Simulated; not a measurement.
**Bands, cutoff and cost in G0W0 for MgF2 (Sellaite)**

Wanted: a G0W0 gap for MgF2 (Sellaite) that is converged in bands and cutoff, or an estimate of the limit.

Calculated with an electronic-structure code; G0W0 on PBE, plane waves, PAW.

Report form: the programs' logs are mostly left out.

## (1) Starting point

Symmetry: P4_2/mnm, No. 136, tetragonal system. The conventional cell has a = 4.625 Å, b = 4.625 Å, c = 3.052 Å, α = 90.00°, β = 90.00°, γ = 90.00°. Mg has 6 F at 1.98 to 2.00 Å nearest. Nearest to F lie 3 Mg at 1.98 to 2.00 Å. Farther neighbours and most contacts between anions are not listed.

The cell and positions come from the Crystallography Open Database and are kept as given unless a step says otherwise. The default PAW set here is soft_2. Its files were made with PBE.

## (2) 68 empty bands, screening to 60 eV

G0W0 replaces the xc potential by the self-energy, built once from these orbitals. Only a window of levels is corrected, while the sums run over the empty bands that the input names.

Contents of input.yaml:

```yaml
crystal:
  lattice:
    - [4.625, 0.0, 0.0]
    - [0.0, 4.625, 0.0]
    - [0.0, 0.0, 3.052]
  atoms:
    - { symbol: Mg, position: [0.0, 0.0, 0.0] }
    - { symbol: Mg, position: [0.5, 0.5, 0.5] }
    - { symbol: F, position: [0.303, 0.303, 0.0] }
    - { symbol: F, position: [0.197, 0.803, 0.5] }
    - { symbol: F, position: [0.697, 0.697, 0.0] }
    - { symbol: F, position: [0.803, 0.197, 0.5] }
kpoints:
  mp_grid: { grid: [4, 4, 6] }
hamiltonian:
  xc: pbe
scf:
  occupations: { method: fixed }
gw:
  n_empty_bands: 68
  ecut_chi: 60
  qp_bands: [v2, c2]
  qp_kpoints: band_edges
  screening: { model: contour_deformation }
```

On the command line:

```
> dft run input.yaml --threads 3 --pin off --max-ram 92160MiB --backend cuda --events-out ev --progress --plain --runs-dir out --devices 1 --max-vram 13GiB
```

Wall time 8.5 s (1 × NVIDIA H100 80GB HBM3 (shared by 6 runs) with 3 threads of AMD EPYC 7R13 (Zen 3), shared host); peak memory 1.1 GiB; 9.5 s of CPU time.

Numbers from this step:

| Quantity | Value |
| --- | --- |
| bands summed | 92 |
| RPA ε∞ on this mesh (eigenvalues) | 1.930, 1.930, 1.960 |
| plane waves in the screening matrix | 67 |
| q-points in the mesh | 96 |
| G0W0 gap on the mesh | 11.42 eV |
| k of the valence top | 0, 0, 0 |
| k of the conduction bottom | 0, 0, 0 |
| starting gap on the mesh | 7.135 eV |
| Z at the valence top | 0.8276 |
| Z at the conduction bottom | 0.8972 |
| least direct G0W0 gap on the computed points | 11.42 eV |

The gap on the mesh goes from 7.13 eV to 11.42 eV, a correction of +4.28 eV. Between the two edge states, bare exchange in place of the xc potential would open the gap by 12.67 eV, and correlation takes back 8.38 eV.

## (3) 194 empty bands, screening to 120 eV

Another rung: the empty bands reach about as high as the screening cutoff, so the two stay in balance.

Edit input.yaml of step 2 so:

```diff
@@ -19,4 +19,4 @@
 gw:
-  n_empty_bands: 68
-  ecut_chi: 60
+  n_empty_bands: 194
+  ecut_chi: 120
   qp_bands: [v2, c2]
```

Wall time 16 s (1 × NVIDIA H100 80GB HBM3 (shared by 6 runs) with 3 threads); peak memory 1.3 GiB; 20 s of CPU time.

Numbers from this step:

```yaml
bands_summed: 218
rpa_eps_infinity_on_this_mesh_eigenvalues: 1.932, 1.932, 1.964
plane_waves_in_the_screening_matrix: 189
q_points_in_the_mesh: 96
g0w0_gap_on_the_mesh: 11.24 eV
k_of_the_valence_top: 0, 0, 0
k_of_the_conduction_bottom: 0, 0, 0
starting_gap_on_the_mesh: 7.135 eV
z_at_the_valence_top: 0.8186
z_at_the_conduction_bottom: 0.8946
least_direct_g0w0_gap_on_the_computed_points: 11.24 eV
```

Against the run with 4×4×6 mesh, 68 empty bands, screening to 60 eV, the gap moves by −0.18 eV.

## (4) 419 empty bands, screening to 200 eV

Edit input.yaml of step 3 so:

```diff
@@ -19,4 +19,4 @@
 gw:
-  n_empty_bands: 194
-  ecut_chi: 120
+  n_empty_bands: 419
+  ecut_chi: 200.0
   qp_bands: [v2, c2]
```

The job ended after 42 s (1 × NVIDIA H100 80GB HBM3 (shared by 6 runs) with 3 threads; peak memory 2.1 GiB).

Numbers from this step:

* bands summed: 443
* RPA ε∞ on this mesh (eigenvalues): 1.928, 1.928, 1.959
* plane waves in the screening matrix: 431
* G0W0 gap on the mesh: 11.44 eV
* k of the valence top: 0, 0, 0
* k of the conduction bottom: 0, 0, 0
* starting gap on the mesh: 7.135 eV
* least direct G0W0 gap on the computed points: 11.44 eV

Against the run with 4×4×6 mesh, 194 empty bands, screening to 120 eV, the gap moves by +0.20 eV.

## (5) Changing the k mesh: 2×2×4 mesh, 194 empty bands, screening to 120 eV

A second mesh at equal bands and cutoff isolates the sampling error. Bands and cutoff differ from the step before, so it is read against an earlier run that matches them.

Edit input.yaml of step 4 so:

```diff
@@ -13,3 +13,3 @@
 kpoints:
-  mp_grid: { grid: [4, 4, 6] }
+  mp_grid: { grid: [2, 2, 4] }
 hamiltonian:
@@ -19,4 +19,4 @@
 gw:
-  n_empty_bands: 419
-  ecut_chi: 200.0
+  n_empty_bands: 194
+  ecut_chi: 120
   qp_bands: [v2, c2]
```

It took 12 s on 1 × NVIDIA H100 80GB HBM3 (shared by 6 runs) with 3 threads; peak memory 1.1 GiB; 7 s of CPU time.

Numbers from this step:

```yaml
bands_summed: 218
rpa_eps_infinity_on_this_mesh_eigenvalues: 1.944, 1.944, 1.969
plane_waves_in_the_screening_matrix: 189
g0w0_gap_on_the_mesh: 11.26 eV
k_of_the_valence_top: 0, 0, 0
k_of_the_conduction_bottom: 0, 0, 0
starting_gap_on_the_mesh: 7.134 eV
least_direct_g0w0_gap_on_the_computed_points: 11.26 eV
```

Against the run with 4×4×6 mesh, 194 empty bands, screening to 120 eV, the gap moves by +0.02 eV.

## (6) Changing the frequency model: 4×4×6 mesh, 194 empty bands, screening to 120 eV, plasmon pole

A plasmon pole stands in for the full frequency dependence of the screening; this run shows what that costs in accuracy.

Edit input.yaml of step 5 so:

```diff
@@ -13,3 +13,3 @@
 kpoints:
-  mp_grid: { grid: [2, 2, 4] }
+  mp_grid: { grid: [4, 4, 6] }
 hamiltonian:
@@ -23,2 +23,2 @@
   qp_kpoints: band_edges
-  screening: { model: contour_deformation }
+  screening: { model: godby_needs }
```

Run time: 23 s. Hardware: 1 × NVIDIA H100 80GB HBM3 (shared by 6 runs) with 3 threads; peak memory 1.4 GiB; 41 s of CPU time.

This step gave:

| Property | Result |
| --- | --- |
| bands summed | 218 |
| plasmon-pole fit frequency | 31.84 eV |
| RPA ε∞ on this mesh (eigenvalues) | 1.932, 1.932, 1.964 |
| plane waves in the screening matrix | 189 |
| G0W0 gap on the mesh | 11.27 eV |
| k of the valence top | 0, 0, 0 |
| k of the conduction bottom | 0, 0, 0 |
| starting gap on the mesh | 7.135 eV |
| least direct G0W0 gap on the computed points | 11.27 eV |

Against the run with 4×4×6 mesh, 194 empty bands, screening to 120 eV, the gap moves by +0.03 eV.

## (7) Changing the files: 4×4×6 mesh, 194 empty bands, screening to 120 eV, hard PAW files

Other atomic data (hard PAW) test the pseudisation: the cutoff goes from 420 to 1050 eV, with the same valence electrons.

Edit input.yaml of step 6 so:

```diff
@@ -16,2 +16,3 @@
   xc: pbe
+  pseudopotentials: { kind: paw, source: dft }
 scf:
@@ -23,2 +24,2 @@
   qp_kpoints: band_edges
-  screening: { model: godby_needs }
+  screening: { model: contour_deformation }
```

Wall time 38 s (1 × NVIDIA H100 80GB HBM3 (shared by 6 runs) with 3 threads); peak memory 1.7 GiB.

Numbers from this step:

```yaml
bands_summed: 218
rpa_eps_infinity_on_this_mesh_eigenvalues: 1.934, 1.934, 1.966
plane_waves_in_the_screening_matrix: 189
g0w0_gap_on_the_mesh: 11.23 eV
k_of_the_valence_top: 0, 0, 0
k_of_the_conduction_bottom: 0, 0, 0
starting_gap_on_the_mesh: 7.123 eV
least_direct_g0w0_gap_on_the_computed_points: 11.23 eV
```

Against the run with 4×4×6 mesh, 194 empty bands, screening to 120 eV, the gap moves by −0.007 eV.

## (8) The runs together

Times are wall times on 1 × NVIDIA H100 80GB HBM3 (shared by 6 runs) with 3 threads of AMD EPYC 7R13 (Zen 3), shared host. The host was busy with other work, so they are no guide to cost.

```
 mesh        files            frequency  bands summed  cutoff (eV)  start (eV)  G0W0 (eV)   time  host memory (GiB)
4×4×6  default PAW  contour deformation            92           60       7.135     11.417  8.5 s                1.1
4×4×6  default PAW  contour deformation           218          120       7.135     11.237   16 s                1.3
4×4×6  default PAW  contour deformation           443          200       7.135     11.437   42 s                2.1
2×2×4  default PAW  contour deformation           218          120       7.134     11.261   12 s                1.1
4×4×6  default PAW         plasmon pole           218          120       7.135     11.269   23 s                1.4
4×4×6     hard PAW  contour deformation           218          120       7.123     11.230   38 s                1.7
```

How the two edges are built up, in eV (the quasiparticle level is the starting level plus Σx plus Σc less Vxc):

```
      run               edge  start      Σx     Σc     Vxc     Z     QP
 92 bands        valence top   2.44  -32.47   5.34  -24.42  0.83  -0.27
 92 bands  conduction bottom   9.57   -7.49  -3.04  -12.10  0.90  11.14
218 bands        valence top   2.44  -32.47   5.42  -24.42  0.82  -0.19
218 bands  conduction bottom   9.57   -7.49  -3.14  -12.10  0.89  11.05
443 bands        valence top   2.44  -32.47   5.23  -24.42  0.81  -0.38
443 bands  conduction bottom   9.57   -7.49  -3.13  -12.10  0.89  11.06
```

## (9) Summary of results

| Property | Result |
| --- | --- |
| 92 bands, 60 eV | 11.417 eV |
| 218 bands, 120 eV | 11.237 eV |
| 443 bands, 200 eV | 11.437 eV |
| mesh and start | 4×4×6, PBE |

From 92 to 443 bands the gap moves by +0.02 eV while the time grows 4.9-fold. Σc changes by −0.11 eV at the valence top and −0.09 eV at the conduction bottom, so the levels themselves move more than the gap between them. The gap turns back along the series, so no limit is drawn from it. On the 2×2×4 mesh in place of 4×4×6 the gap differs by +0.02 eV, of which −0.001 eV is already in the start. The plasmon-pole model gives +0.03 eV against contour deformation, 1 % of the correction, and saved no time in this program. Hard PAW files move the gap by −0.01 eV at equal bands and cutoff, −0.01 eV of it in the start.

[Paths, hosts, dates, memory and timing lines, banners, echoed tables and standing remarks are left out of the program output.]

[Logs are printed without paths, hosts, clocks, repeated set-up lines and the standing remarks that a program may print on its own settings, such as how far it seeks lower states.]

[Runs of the session that timed out or met a known fault of the program may be left out.]

[Cells called generated may have been cut or substituted from an entry of the Crystallography Open Database or the Materials Project.]

[Hosts, paths, dates, database ids (printed as entryN), source tags and the programs' standing remarks are cut or masked in the printed files.]
